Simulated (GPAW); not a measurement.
# Dielectric function and optical constants of C, part 2 of 2

Aim: the dielectric function of C, and the optical constants that follow from it. The cell comes from an older database entry, whose edges can differ from later determinations, mostly by under a per cent.

GPAW 26.7.0; DFT, PBE, plane-wave PAW (GPAW data sets), scalar-relativistic, RPA, optical limit.

So far. Step 2 (Ground state): There are states at the Fermi level within the smearing, so the occupations stay smeared and the carriers get a Drude term.

The database entry behind the starting cell differs from later determinations by our own check (an axis about 1.2 % long against later determinations), so it need not match the best structure at ambient conditions.

## Step 4: Dielectric function, RPA (continued)

Sum at mesh points, not converged in k. Table of Im ε by photon energy; read off at these points:

```tsv
photon energy (eV)	E ∥ x	E ∥ z
0.500	59.8	0.194
0.750	21.1	0.0766
1.000	7.86	0.0590
1.250	6.25	0.0801
1.500	13.9	0.200
1.591	15.8	0.281
1.750	11.0	0.334
2.000	8.43	0.663
2.250	6.73	0.497
2.500	6.88	0.469
2.750	11.9	0.507
3.000	7.92	0.365
3.250	8.43	0.405
3.500	8.36	0.701
3.750	11.0	0.826
3.936	15.6	0.656
4.000	15.0	0.687
4.250	9.55	0.548
4.500	8.11	0.448
4.750	4.30	0.311
5.000	3.83	0.246
5.250	3.58	0.171
5.500	2.57	0.183
5.750	1.95	0.169
6.000	1.39	0.111
6.250	1.41	0.126
6.500	1.12	0.0998
6.750	0.924	0.0809
7.000	0.941	0.0971
7.250	0.535	0.0661
7.500	0.644	0.0921
7.750	0.522	0.0727
8.000	0.442	0.0732
8.250	0.433	0.0919
8.500	0.357	0.107
8.750	0.300	0.103
9.000	0.312	0.116
9.250	0.282	0.131
9.500	0.266	0.153
9.750	0.313	0.210
10.000	0.301	0.293
10.250	0.369	0.494
10.500	0.420	0.916
10.750	0.463	2.45
11.000	0.693	2.48
11.250	1.51	3.48
11.500	2.33	5.74
11.750	2.88	5.34
12.000	3.60	4.68
12.181	4.95	3.52
12.250	4.85	3.05
12.500	3.54	2.25
12.750	4.59	2.07
13.000	6.50	2.70
13.169	7.02	3.24
13.250	6.61	3.20
13.500	7.49	2.73
13.686	8.64	2.10
13.750	8.55	1.81
```

Values under 1 per cm are given as 1; sum at mesh points, not converged in k. Table of absorption coefficient by photon energy:

```tsv
photon energy (eV)	E ∥ x (1/cm)	E ∥ z (1/cm)
0.5	3.1e5	3267
1.0	2.5e5	1842
1.5	2.8e5	8948
2.0	3.9e5	40162
2.5	3.1e5	36597
3.0	5.0e5	35420
3.5	5.8e5	75922
4.0	1.1e6	91739
4.5	1.2e6	71007
5.0	9.6e5	43166
5.5	9.3e5	33981
6.0	6.9e5	22294
6.5	5.9e5	21313
7.0	4.5e5	21826
7.5	2.4e5	21599
8.0	1.5e5	17857
8.5	1.1e5	26810
9.0	95570	29739
9.5	77386	39184
10.0	85223	73266
10.5	1.1e5	2.1e5
11.0	1.8e5	6.2e5
11.5	5.4e5	1.4e6
12.0	9.0e5	1.8e6
12.5	9.7e5	1.2e6
13.0	1.6e6	1.1e6
13.5	2.1e6	1.5e6
```

The Im ε, E ∥ x has structure finer than the step of the table below, so its rows give means over 0.25 eV, whole bins alone (the curve runs from 0.305 to 14.0 eV). Peaks (eV: height): without local fields 1.591: 15.9, 2.741: 12.1, 3.936: 15.9, 13.686: 8.74; with local fields 1.591: 15.8, 2.741: 12.0, 3.936: 15.6, 13.686: 8.64.

Sum at mesh points, not converged in k. Table of Im ε, E ∥ x by photon energy; means over each step:

```tsv
photon energy (eV)	without local fields	with local fields
0.50	59.7	59.7
0.75	22.7	22.6
1.00	8.26	8.25
1.25	6.67	6.65
1.50	13.2	13.2
1.75	11.8	11.7
2.00	8.47	8.44
2.25	6.83	6.78
2.50	7.52	7.46
2.75	11.2	11.1
3.00	8.38	8.29
3.25	8.58	8.46
3.50	8.65	8.53
3.75	11.5	11.3
4.00	14.9	14.6
4.25	10.1	10.1
4.50	7.93	7.88
4.75	4.58	4.55
5.00	3.92	3.88
5.25	3.57	3.53
5.50	2.59	2.56
5.75	1.95	1.92
6.00	1.45	1.43
6.25	1.43	1.40
6.50	1.16	1.14
6.75	0.965	0.943
7.00	0.925	0.902
7.25	0.578	0.563
7.50	0.637	0.616
7.75	0.548	0.529
8.00	0.465	0.447
8.25	0.443	0.424
8.50	0.371	0.353
8.75	0.321	0.304
9.00	0.333	0.312
9.25	0.304	0.284
9.50	0.291	0.269
9.75	0.338	0.307
10.00	0.342	0.308
10.25	0.413	0.367
10.50	0.484	0.423
10.75	0.552	0.471
11.00	0.893	0.722
11.25	1.91	1.50
11.50	2.95	2.34
11.75	3.56	2.89
12.00	4.40	3.68
12.25	4.95	4.58
12.50	3.95	3.74
12.75	4.97	4.60
13.00	6.67	6.35
13.25	6.79	6.76
13.50	7.68	7.52
13.75	8.44	8.40
```

The loss function −Im 1/ε at q → 0 has structure finer than the step of the table below, so its rows give means over 0.25 eV, whole bins alone (the curve runs from 0.305 to 14.0 eV). Peaks (eV: height): E ∥ x 6.710: 1.08, 7.097: 1.24; E ∥ z 4.156: 0.158, 12.585: 0.427.

Sum at mesh points, not converged in k. Table of loss function −Im 1/ε at q → 0 by energy loss; means over each step:

```tsv
energy loss (eV)	E ∥ x	E ∥ z
0.50	0.0158	0.0456
0.75	0.0302	0.0129
1.00	0.105	0.00873
1.25	0.0958	0.0110
1.50	0.0526	0.0247
1.75	0.0832	0.0421
2.00	0.114	0.0798
2.25	0.0995	0.0774
2.50	0.0777	0.0705
2.75	0.0750	0.0832
3.00	0.106	0.0601
3.25	0.0937	0.0579
3.50	0.0956	0.0956
3.75	0.0699	0.136
4.00	0.0665	0.131
4.25	0.0874	0.131
4.50	0.0924	0.100
4.75	0.126	0.0759
5.00	0.179	0.0572
5.25	0.188	0.0366
5.50	0.227	0.0352
5.75	0.300	0.0324
6.00	0.474	0.0219
6.25	0.626	0.0223
6.50	0.815	0.0177
6.75	1.03	0.0140
7.00	1.05	0.0150
7.25	0.891	0.0106
7.50	0.498	0.0126
7.75	0.372	0.0104
8.00	0.230	0.00969
8.25	0.167	0.0112
8.50	0.114	0.0121
8.75	0.0752	0.0112
9.00	0.0627	0.0116
9.25	0.0485	0.0120
9.50	0.0370	0.0125
9.75	0.0354	0.0148
10.00	0.0299	0.0178
10.25	0.0294	0.0239
10.50	0.0284	0.0343
10.75	0.0254	0.0683
11.00	0.0282	0.0898
11.25	0.0445	0.0858
11.50	0.0625	0.120
11.75	0.0753	0.160
12.00	0.0776	0.214
12.25	0.110	0.325
12.50	0.104	0.406
12.75	0.0889	0.334
13.00	0.0913	0.270
13.25	0.112	0.295
13.50	0.106	0.370
13.75	0.113	0.555
```

The reflectivity at normal incidence has structure finer than the step of the table below, so its rows give means over 0.5 eV, whole bins alone (the curve runs from 0.305 to 14.0 eV). Peaks (eV: height): E ∥ x 1.63: 45.9, 4.65: 58.7; E ∥ z 1.88: 7.20, 11.94: 27.8, 13.69: 22.3.

Sum at mesh points, not converged in k. Table of reflectivity at normal incidence by photon energy; means over each step:

```tsv
photon energy (eV)	E ∥ x (%)	E ∥ z (%)
1.0	49.4	5.63
1.5	39.5	6.60
2.0	34.4	6.55
2.5	32.6	5.66
3.0	34.8	5.28
3.5	34.2	6.31
4.0	48.5	4.73
4.5	54.7	3.54
5.0	48.2	3.48
5.5	47.6	3.94
6.0	37.8	4.22
6.5	24.0	4.60
7.0	10.7	5.07
7.5	2.31	5.60
8.0	1.48	6.21
8.5	2.33	6.93
9.0	4.03	7.89
9.5	5.95	9.28
10.0	8.14	11.5
10.5	10.7	15.8
11.0	14.8	18.3
11.5	18.8	24.6
12.0	21.9	26.8
12.5	21.4	15.9
13.0	27.7	15.1
13.5	31.6	21.2
```

Optical constants at common wavelengths, from n + ik = √ε:

```tsv
wavelength (nm)	n x	k x	R (%) x	1/α x	n z	k z	R (%) z	1/α z
1550	1.94	4.275	71.2	29 nm	1.59	0.022	5.2	5.7 µm
1064	2.16	1.403	27.8	60 nm	1.65	0.021	6.0	4.1 µm
800	3.48	2.220	44.4	29 nm	1.70	0.073	6.8	875 nm
450	2.93	2.021	40.0	18 nm	1.55	0.161	5.1	222 nm
365	2.61	1.740	35.0	17 nm	1.65	0.182	6.5	160 nm
248	1.01	1.888	46.7	10 nm	1.44	0.086	3.3	231 nm
193	0.67	0.963	27.8	16 nm	1.54	0.037	4.5	416 nm
```

A polished face would reflect 18 % of daylight and look faintly violet (CIE x = 0.311, y = 0.304 under D65).

## Step 5: Outcome

```json
{
 "centre of weight of the strongest loss peak in the window, first axis": "6.90 eV"
}
```

At this level (PBE, RPA) C is a metal. The mesh is too coarse to trust the carriers' weight, the reflectivity or the colour to better than tens of per cent. A polished face would reflect 18 % of daylight and look faintly violet (CIE x = 0.311, y = 0.304 under D65). The carriers' damping of 0.1 eV is typed, not computed; it shapes the response at the lowest energies. GPAW's carrier term has the form −ωp²/(ω + i·rate)², which damps like twice the rate and fails at low energy, so the curves leave the lowest energies out. The sum runs over mesh points 0.20 Å⁻¹ apart with no interpolation, so peaks are partly noise of the mesh, and the Drude plasma energy, a sum over the Fermi surface, isn't converged. Besides steps told in other documents, this task had 5 steps that the program refused or didn't finish; those not told in a step above aren't shown.

Wall times of the underlying runs (GPAW, PBE, C, 4 atoms, cutoff 500 eV), all on 1 thread of AMD EPYC 7R43 (Zen 3), shared host:

| run | k-mesh | local-field cutoff | wall time |
| --- | --- | --- | --- |
| SCF | 12×12×4 | – | 23 s |
| states at fixed density | 15×15×5 | – | 78 s |
| dielectric function | 15×15×5 | 50 eV | 16 s |

Each time is that of one step. Some steps read the files of earlier runs, which need not all be listed here.

[Machine, clock and banner lines and Python warnings are left out of the logs.]

[Logs are printed without paths, hosts, clocks, repeated set-up lines and the standing remarks that a program may print on its own settings, such as how far it seeks lower states.]

[Hosts, paths, dates, database ids (printed as entryN), source tags and the programs' standing remarks are cut or masked in the printed files.]
